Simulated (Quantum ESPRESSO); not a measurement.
# GaSb: the gap against the share of exact exchange, part 3 of 3

How does the gap of GaSb depend on the share of exact exchange in a hybrid functional?

Quantum ESPRESSO 7.5; DFT PBE, scalar-relativistic, plane waves, PseudoDojo norm-conserving pseudopotentials, table sr-pbe-0.4.1-standard (the session's first sound run).

So far. Step 7 (Hybrid run, α = 0.2): At α = 0.2 the gap is 1.051 eV, +265 meV from α = 0.15.

The database entry behind the starting cell differs from later determinations by our own check (about 0.4 % long), so it need not match the best structure at ambient conditions.

### Step 8. Hybrid run, α = 0.25

Level of this step: DFT PBE0-type hybrid, scalar-relativistic, plane waves, PseudoDojo norm-conserving pseudopotentials, table sr-pbe-0.4.1-standard (Quantum ESPRESSO).

The geometry of step 7 again, with the exact exchange changed.

scf.in

```
&control
   calculation = 'scf'
   prefix = 'x'
   outdir = './tmp'
   pseudo_dir = './pseudo'
   tprnfor = .false.
   tstress = .false.
/
&system
   ibrav = 0
   nat = 2
   ntyp = 2
   ecutwfc = 80.0
   input_dft = 'pbe0'
   occupations = 'smearing'
   smearing = 'gaussian'
   degauss = 0.001
   nqx1 = 4
   nqx2 = 4
   nqx3 = 4
   ecutfock = 120
   exx_fraction = 0.25
/
&electrons
   conv_thr = 1.0d-08
   mixing_beta = 0.7
   electron_maxstep = 100
/
ATOMIC_SPECIES
 Ga     69.7230  Ga.upf
 Sb    121.7600  Sb.upf
CELL_PARAMETERS angstrom
     0.000000000    3.059000000    3.059000000
     3.059000000    0.000000000    3.059000000
     3.059000000    3.059000000    0.000000000
ATOMIC_POSITIONS crystal
 Ga     0.000000000   0.000000000   0.000000000
 Sb     0.750000000   0.750000000   0.750000000
K_POINTS automatic
 4 4 4 0 0 0
```

Started as:

```sh
OMP_NUM_THREADS=1 mpirun -n 4 pw.x -nk 4 -in scf.in > scf.out
```

What it wrote:

```text
[banner, memory and clock lines left out]
Program PWSCF v.7.5

     IMPORTANT: XC functional enforced from input :
     Exchange-correlation= PBE0
                           (   6   4   8   4   0   0   0)
     EXX-fraction              =        0.25
     Any further DFT definition will be discarded
     Please, verify this is what you really want

     EXX fraction changed:   0.25
     Message from routine setup :
[...]
convergence has been achieved in   1 iterations

     Using ACE for calculation of exact exchange
     ACE projected onto    18 (nbndproj) and applied to    18 (nbnd) bands

!!   total energy              =    -321.16087220 Ry
     Harris-Foulkes estimate   =    -321.16087220 Ry
     est. exchange err (dexx)  =          7.0E-10 Ry
     - averaged Fock potential =      13.73625789 Ry
     + Fock energy (ACE)       =      -6.86813265 Ry

     EXX self-consistency reached

     XML data file, charge density, pseudopotentials, collected wavefunctions
[key lines of the parts left out:]
the Fermi energy is     8.2749 ev
```

The job ended after 2.9 min (4 MPI ranks of Intel Xeon Platinum 8488C (Sapphire Rapids), shared host; peak memory 0.56 GiB).

At α = 0.25 the gap is 1.324 eV, +273 meV from α = 0.2.

### Step 9. Hybrid run, α = 0.3

The geometry of step 8 again, with the exact exchange changed.

scf.in, as its differences from that of step 8:

```diff
@@ -21,3 +21,3 @@
    ecutfock = 120
-   exx_fraction = 0.25
+   exx_fraction = 0.3
 /
```

What it wrote:

```text
[banner, memory and clock lines left out]
Program PWSCF v.7.5

     IMPORTANT: XC functional enforced from input :
     Exchange-correlation= PBE0
                           (   6   4   8   4   0   0   0)
     EXX-fraction              =        0.25
     Any further DFT definition will be discarded
     Please, verify this is what you really want

     EXX fraction changed:   0.30
     Message from routine setup :
[...]
convergence has been achieved in   1 iterations

     Using ACE for calculation of exact exchange
     ACE projected onto    18 (nbndproj) and applied to    18 (nbnd) bands

!!   total energy              =    -318.42856354 Ry
     Harris-Foulkes estimate   =    -318.42856355 Ry
     est. exchange err (dexx)  =          3.7E-09 Ry
     - averaged Fock potential =      16.46372245 Ry
     + Fock energy (ACE)       =      -8.23186769 Ry

     EXX self-consistency reached

     XML data file, charge density, pseudopotentials, collected wavefunctions
[key lines of the parts left out:]
the Fermi energy is     8.3727 ev
```

Elapsed: 2.3 min, on 4 MPI ranks; peak memory 0.56 GiB; 9.4 min of CPU time.

At α = 0.3 the gap is 1.603 eV, +279 meV from α = 0.25.

### Step 10. Hybrid run, α = 0.35

The geometry of step 9 again, with the exact exchange changed.

scf.in, as its differences from that of step 9:

```diff
@@ -21,3 +21,3 @@
    ecutfock = 120
-   exx_fraction = 0.3
+   exx_fraction = 0.35
 /
```

What it wrote:

```text
[banner, memory and clock lines left out]
Program PWSCF v.7.5

     IMPORTANT: XC functional enforced from input :
     Exchange-correlation= PBE0
                           (   6   4   8   4   0   0   0)
     EXX-fraction              =        0.25
     Any further DFT definition will be discarded
     Please, verify this is what you really want

     EXX fraction changed:   0.35
     Message from routine setup :
[...]
convergence has been achieved in   1 iterations

     Using ACE for calculation of exact exchange
     ACE projected onto    18 (nbndproj) and applied to    18 (nbnd) bands

!!   total energy              =    -315.69903846 Ry
     Harris-Foulkes estimate   =    -315.69903846 Ry
     est. exchange err (dexx)  =          7.6E-10 Ry
     - averaged Fock potential =      19.18456367 Ry
     + Fock energy (ACE)       =      -9.59228787 Ry

     EXX self-consistency reached

     XML data file, charge density, pseudopotentials, collected wavefunctions
[key lines of the parts left out:]
the Fermi energy is     8.4700 ev
```

The job ended after 2.3 min (4 MPI ranks; peak memory 0.56 GiB; 9 min of CPU time).

At α = 0.35 the gap is 1.888 eV, +285 meV from α = 0.3.

### Step 11. Hybrid run, α = 0.4

The geometry of step 10 again, with the exact exchange changed.

scf.in, as its differences from that of step 10:

```diff
@@ -21,3 +21,3 @@
    ecutfock = 120
-   exx_fraction = 0.35
+   exx_fraction = 0.4
 /
```

What it wrote:

```text
[banner, memory and clock lines left out]
Program PWSCF v.7.5

     IMPORTANT: XC functional enforced from input :
     Exchange-correlation= PBE0
                           (   6   4   8   4   0   0   0)
     EXX-fraction              =        0.25
     Any further DFT definition will be discarded
     Please, verify this is what you really want

     EXX fraction changed:   0.40
     Message from routine setup :
[...]
convergence has been achieved in   1 iterations

     Using ACE for calculation of exact exchange
     ACE projected onto    18 (nbndproj) and applied to    18 (nbnd) bands

!!   total energy              =    -312.97230853 Ry
     Harris-Foulkes estimate   =    -312.97230853 Ry
     est. exchange err (dexx)  =          2.7E-09 Ry
     - averaged Fock potential =      21.89871815 Ry
     + Fock energy (ACE)       =     -10.94937099 Ry

     EXX self-consistency reached

     XML data file, charge density, pseudopotentials, collected wavefunctions
[key lines of the parts left out:]
the Fermi energy is     8.5664 ev
```

Wall time 3.3 min (4 MPI ranks); peak memory 0.56 GiB; 13 min of CPU time.

At α = 0.4 the gap is 2.179 eV, +291 meV from α = 0.35.

### Step 12. Hybrid run, α = 0.45

Against step 11, at the same geometry, the exact exchange changes.

scf.in, as its differences from that of step 11:

```diff
@@ -21,3 +21,3 @@
    ecutfock = 120
-   exx_fraction = 0.4
+   exx_fraction = 0.45
 /
```

What it wrote:

```text
[banner, memory and clock lines left out]
Program PWSCF v.7.5

     IMPORTANT: XC functional enforced from input :
     Exchange-correlation= PBE0
                           (   6   4   8   4   0   0   0)
     EXX-fraction              =        0.25
     Any further DFT definition will be discarded
     Please, verify this is what you really want

     EXX fraction changed:   0.45
     Message from routine setup :
[...]
convergence has been achieved in   1 iterations

     Using ACE for calculation of exact exchange
     ACE projected onto    18 (nbndproj) and applied to    18 (nbnd) bands

!!   total energy              =    -310.24838571 Ry
     Harris-Foulkes estimate   =    -310.24838571 Ry
     est. exchange err (dexx)  =          8.4E-09 Ry
     - averaged Fock potential =      24.60618170 Ry
     + Fock energy (ACE)       =     -12.30311179 Ry

     EXX self-consistency reached

     XML data file, charge density, pseudopotentials, collected wavefunctions
[key lines of the parts left out:]
the Fermi energy is     8.6620 ev
```

Elapsed: 2.6 min, on 4 MPI ranks; peak memory 0.56 GiB.

At α = 0.45 the gap is 2.476 eV, +297 meV from α = 0.4.

### Step 13. Results

```
α = 0.01 : gap 0.079 eV
α = 0.05 : gap 0.275 eV
α = 0.1  : gap 0.527 eV
α = 0.15 : gap 0.786 eV
α = 0.2  : gap 1.051 eV
α = 0.25 : gap 1.324 eV
α = 0.3  : gap 1.603 eV
α = 0.35 : gap 1.888 eV
α = 0.4  : gap 2.179 eV
α = 0.45 : gap 2.476 eV
```

**Reading.** The gap grows almost linearly with the share α of exact exchange: E_g = -0.01 eV + 5.45 eV · α, with a largest miss of 38 meV. The exchange is unscreened, so its long-range part is mixed in too and converges slowly with the mesh. The gap is read on the 4×4×4 mesh, with exchange summed on 4×4×4 points; an extremum off the mesh would lower it, and a coarse exchange sum shifts gap and slope. Total energies of these runs are not comparable with the semilocal one. The pseudopotentials and their core corrections were made with PBE. Spin–orbit coupling is left out.

[Launcher and loader lines and one remark on files are left out of these logs.]

[Logs are printed without paths, hosts, clocks, repeated set-up lines and the standing remarks that a program may print on its own settings, such as how far it seeks lower states.]

[Hosts, paths, dates, database ids (printed as entryN), source tags and the programs' standing remarks are cut or masked in the printed files.]
